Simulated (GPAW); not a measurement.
## Energy-loss spectra of Ge at finite momentum

What would EELS show for Ge at finite q?

Program: GPAW 26.7.0. Level of theory: DFT, PBE, plane-wave PAW (GPAW data sets), scalar-relativistic, RPA, finite momentum transfer. Results are calculated unless marked as measured.

Most raw output is cut from this account.

### 1. The starting structure

The structure is cubic, space group Fd-3m (No. 227). The conventional cell has a = 5.658 Å, b = 5.658 Å, c = 5.658 Å, α = 90.00°, β = 90.00°, γ = 90.00°. Ge has 4 Ge at 2.45 Å nearest.

Coordinates:

```cif
data_structure
_symmetry_space_group_name_H-M 'P 1'
_symmetry_Int_Tables_number 1
_cell_length_a 4.0007
_cell_length_b 4.0007
_cell_length_c 4.0007
_cell_angle_alpha 60.000
_cell_angle_beta 60.000
_cell_angle_gamma 60.000
_cell_volume 45.28
loop_
_atom_site_label
_atom_site_type_symbol
_atom_site_fract_x
_atom_site_fract_y
_atom_site_fract_z
_atom_site_occupancy
Ge1 Ge 0.75000 0.75000 0.75000 1
Ge2 Ge 0.50000 0.50000 0.50000 1
```

### 2. Ground state

The self-consistent density comes first; it also tells whether there is a gap, which decides the occupations and the need for a Drude term.

This step: DFT, PBE, plane-wave PAW (GPAW data sets), scalar-relativistic, ground state (GPAW 26.7.0).

gs.py

```python
from ase import Atoms
from ase.dft.bandgap import bandgap
from gpaw import GPAW, PW, FermiDirac

atoms = Atoms(['Ge', 'Ge'],
              cell=[[0.000000000000, 2.828910000000, 2.828910000000],
                    [2.828910000000, 0.000000000000, 2.828910000000],
                    [2.828910000000, 2.828910000000, 0.000000000000]],
              scaled_positions=[[0.750000000000, 0.750000000000, 0.750000000000],
                                [0.500000000000, 0.500000000000, 0.500000000000]],
              pbc=[True, True, True])
atoms.calc = GPAW(mode=PW(500), xc='PBE', kpts={'size': (8, 8, 8), 'gamma': True},
                  occupations=FermiDirac(0.05), maxiter=150, txt='gs.txt')
print('energy (eV)', atoms.get_potential_energy())
print('Fermi level (eV)', atoms.calc.get_fermi_level())
print('valence electrons', atoms.calc.get_number_of_electrons())
print('gap (eV)', bandgap(atoms.calc, output=None)[0])
print('direct gap (eV)', bandgap(atoms.calc, direct=True, output=None)[0])
atoms.calc.write('gs.gpw')
```

Started as:

```console
$ OMP_NUM_THREADS=1 python gs.py
```

It took 5 s on 1 thread of Arm Neoverse V2, shared host; peak memory 0.13 GiB.

Numbers from this step:

* energy: -8.994 eV
* Fermi energy: 6.044 eV
* electrons: 8

The gap, 0.09 eV, is so small that the occupations stay smeared.

### 3. Bands for the response

The response needs many more empty bands than the density does.

This step: DFT, PBE, plane-wave PAW (GPAW data sets), scalar-relativistic, bands at fixed density (GPAW 26.7.0).

nscf.py

```python
from ase.dft.bandgap import bandgap
from gpaw import GPAW, FermiDirac

calc = GPAW('gs.gpw').fixed_density(kpts={'size': (14, 14, 14), 'gamma': True}, nbands=49, convergence={'bands': 43},
                                    occupations=FermiDirac(0.05), txt='nscf.txt')
print('gap (eV)', bandgap(calc, output=None)[0])
print('direct gap (eV)', bandgap(calc, direct=True, output=None)[0])
print('top band over the Fermi level (eV)', min(calc.get_eigenvalues(kpt=k)[42] for k in range(len(calc.get_ibz_k_points()))) - calc.get_fermi_level())
calc.write('full.gpw', mode='all')
```

Started as:

```console
$ OMP_NUM_THREADS=1 python nscf.py
```

The job ended after 2 min (1 thread; peak memory 0.25 GiB).

### 4. Loss at finite momentum

At finite momentum transfer the loss function −Im 1/ε shows plasmons and single-particle transitions.

This step: DFT, PBE, plane-wave PAW (GPAW data sets), scalar-relativistic, RPA, finite momentum transfer (GPAW 26.7.0).

eels.py

```python
import numpy as np
from gpaw.response.df import DielectricFunction

df = DielectricFunction('full.gpw', frequencies={'type': 'nonlinear', 'domega0': 0.03, 'omega2': 8},
                        ecut=60,
                        eta=0.2,
                        nbands=43,
                        txt='df.txt')
for i, q_c in enumerate([[0.0714285714, 0.0000000000, 0.0000000000], [0.1428571429, 0.0000000000, 0.0000000000], [0.2142857143, 0.0000000000, 0.0000000000], [0.2857142857, 0.0000000000, 0.0000000000], [0.3571428571, 0.0000000000, 0.0000000000]]):
    df.get_eels_spectrum(xc='RPA', q_c=np.array(q_c), filename=f'eels_{i}.csv')
```

Started as:

```console
$ OMP_NUM_THREADS=1 python eels.py
```

The job ended after 2.5 min (1 thread; peak memory 0.24 GiB).

This step gave:

* centre of weight of the strongest loss peak in the window: 16.80 eV

The momentum lies along (-0.58, 0.58, 0.58); sum at mesh points, not converged in k. Loss function −Im 1/ε(q,E) against energy loss; read off at these points:

```
energy loss (eV)  q = 0.14 Å⁻¹  q = 0.27 Å⁻¹  q = 0.41 Å⁻¹  q = 0.55 Å⁻¹  q = 0.69 Å⁻¹
             0.0             0             0             0             0             0
             1.0       0.00550       0.00331       0.00286       0.00308       0.00255
             2.0        0.0225        0.0122       0.00853       0.00804       0.00747
             3.0        0.0445        0.0360        0.0322        0.0218        0.0198
             4.0        0.0455        0.0547        0.0443        0.0439        0.0434
             5.0        0.0827        0.0722        0.0663        0.0623        0.0618
             6.0        0.0882        0.0949        0.0876        0.0910        0.0899
             7.0         0.137         0.110         0.121         0.121         0.114
             8.0         0.186         0.197         0.186         0.154         0.143
             9.0         0.265         0.240         0.245         0.226         0.192
            10.0         0.310         0.308         0.291         0.292         0.265
            11.0         0.403         0.383         0.360         0.336         0.333
            12.0         0.613         0.555         0.499         0.459         0.385
            13.0         0.888         0.840         0.718         0.590         0.489
            14.0          1.53          1.33          1.09         0.885         0.719
            15.0          2.50          2.17          1.76          1.27         0.979
            16.0          3.10          2.94          2.46          1.92          1.52
            16.9          3.48          3.55          3.38          2.84          2.12
            17.0          3.45          3.62          3.45          2.98          2.25
            18.0          3.08          3.43          3.71          3.53          2.87
            19.0          1.93          1.96          2.08          2.49          2.62
            20.0          1.01          1.17          1.36          1.70          2.15
            21.0         0.694         0.747         0.896          1.14          1.49
            22.0         0.478         0.547         0.646         0.787          1.13
            23.0         0.375         0.403         0.473         0.589         0.789
            24.0         0.294         0.320         0.364         0.438         0.566
            25.0         0.223         0.242         0.267         0.308         0.362
            26.0         0.154         0.164         0.184         0.219         0.238
            27.0         0.116         0.126         0.137         0.139         0.147
            28.0        0.0922        0.0991         0.102         0.107         0.117
            29.0        0.0752        0.0771        0.0793        0.0826        0.0943
            30.0        0.0594        0.0622        0.0619        0.0655        0.0733
            31.0        0.0502        0.0493        0.0482        0.0514        0.0578
            32.0        0.0397        0.0377        0.0380        0.0395        0.0457
            33.0        0.0314        0.0324        0.0320        0.0326        0.0359
            34.0        0.0264        0.0253        0.0249        0.0272        0.0308
            35.0        0.0237        0.0235        0.0232        0.0234        0.0266
            36.0        0.0222        0.0211        0.0211        0.0222        0.0235
```

The loss function −Im 1/ε(q,E) (q = 0.14 Å⁻¹) has its highest peak at 16.9 eV.

### 5. Loss with ALDA

ALDA on top of RPA lets exchange and correlation respond too.

This step: DFT, PBE, plane-wave PAW (GPAW data sets), scalar-relativistic, linear-response TDDFT with the ALDA kernel, finite momentum transfer (GPAW 26.7.0).

eels.py: that of step 4 with these lines changed.

```diff
@@ -9,2 +9,2 @@
 for i, q_c in enumerate([[0.0714285714, 0.0000000000, 0.0000000000], [0.1428571429, 0.0000000000, 0.0000000000], [0.2142857143, 0.0000000000, 0.0000000000], [0.2857142857, 0.0000000000, 0.0000000000], [0.3571428571, 0.0000000000, 0.0000000000]]):
-    df.get_eels_spectrum(xc='RPA', q_c=np.array(q_c), filename=f'eels_{i}.csv')
+    df.get_eels_spectrum(xc='ALDA', q_c=np.array(q_c), filename=f'eels_{i}.csv')
```

Started as:

```console
$ OMP_NUM_THREADS=1 python eels.py
```

Wall time 2.7 min (1 thread); peak memory 0.5 GiB.

Read-outs, printed or worked out from the files:

* centre of weight of the strongest loss peak in the window: 16.99 eV

The loss function −Im 1/ε(q,E) has structure finer than the step of the table below, so its rows give means over 2.5 eV, whole bins alone (the curve runs from 0 to 36 eV). Peaks (eV: height): q = 0.14 Å⁻¹ 17.17: 4.02; q = 0.27 Å⁻¹ 17.07: 4.11; q = 0.41 Å⁻¹ 17.83: 4.20; q = 0.55 Å⁻¹ 17.94: 3.89; q = 0.69 Å⁻¹ 18.05: 3.15.

The momentum lies along (-0.58, 0.58, 0.58); sum at mesh points, not converged in k. Loss function −Im 1/ε(q,E) against energy loss; means over each step:

| energy loss (eV) | q = 0.14 Å⁻¹ | q = 0.27 Å⁻¹ | q = 0.41 Å⁻¹ | q = 0.55 Å⁻¹ | q = 0.69 Å⁻¹ |
| --- | --- | --- | --- | --- | --- |
| 2.5 | 0.0311 | 0.0243 | 0.0198 | 0.0175 | 0.0158 |
| 5.0 | 0.0677 | 0.0701 | 0.0699 | 0.0695 | 0.0709 |
| 7.5 | 0.154 | 0.158 | 0.152 | 0.149 | 0.147 |
| 10.0 | 0.312 | 0.301 | 0.301 | 0.294 | 0.280 |
| 12.5 | 0.735 | 0.688 | 0.618 | 0.540 | 0.472 |
| 15.0 | 2.36 | 2.09 | 1.73 | 1.38 | 1.12 |
| 17.5 | 3.59 | 3.63 | 3.60 | 3.31 | 2.68 |
| 20.0 | 1.14 | 1.25 | 1.46 | 1.80 | 2.22 |
| 22.5 | 0.397 | 0.437 | 0.505 | 0.621 | 0.824 |
| 25.0 | 0.178 | 0.188 | 0.207 | 0.240 | 0.281 |
| 27.5 | 0.0810 | 0.0848 | 0.0905 | 0.0967 | 0.108 |
| 30.0 | 0.0448 | 0.0460 | 0.0478 | 0.0517 | 0.0597 |
| 32.5 | 0.0260 | 0.0261 | 0.0271 | 0.0293 | 0.0327 |

The centre of weight of the strongest loss peak goes from 16.8 to 17.0 eV, at about the same cost with the bands' step included (this step alone took 2.7 min, against 2.5 min).

### 6. Outcome

| Property | Result |
| --- | --- |
| centre of weight of the strongest loss peak in the window (loss at finite momentum, q = 0.14 per Å) | 16.8 eV |
| centre of weight of the strongest loss peak in the window (loss with ALDA, q = 0.14 per Å) | 17.0 eV |

What this shows: The centre of weight of the loss peak moves in “loss with ALDA” (+1 %). At q = 0.14 Å⁻¹ the loss function has distinct maxima near 16.8 eV. Loss at finite momentum: the centre of weight of the main loss peak, taken over the points above half height, moves from 16.8 eV at q = 0.14 Å⁻¹ to 18.5 eV at 0.69 Å⁻¹. Loss with ALDA: the centre of weight of the main loss peak, taken over the points above half height, moves from 17.0 eV at q = 0.14 Å⁻¹ to 18.4 eV at 0.69 Å⁻¹. Heights and fine structure depend on the k-mesh and the broadening typed. The window ends at 36 eV, and stronger loss can lie above it. 

[Machine, clock and banner lines and Python warnings are left out of the logs.]

[Logs are printed without paths, hosts, clocks, repeated set-up lines and the standing remarks that a program may print on its own settings, such as how far it seeks lower states.]

[Hosts, paths, dates, database ids (printed as entryN), source tags and the programs' standing remarks are cut or masked in the printed files.]
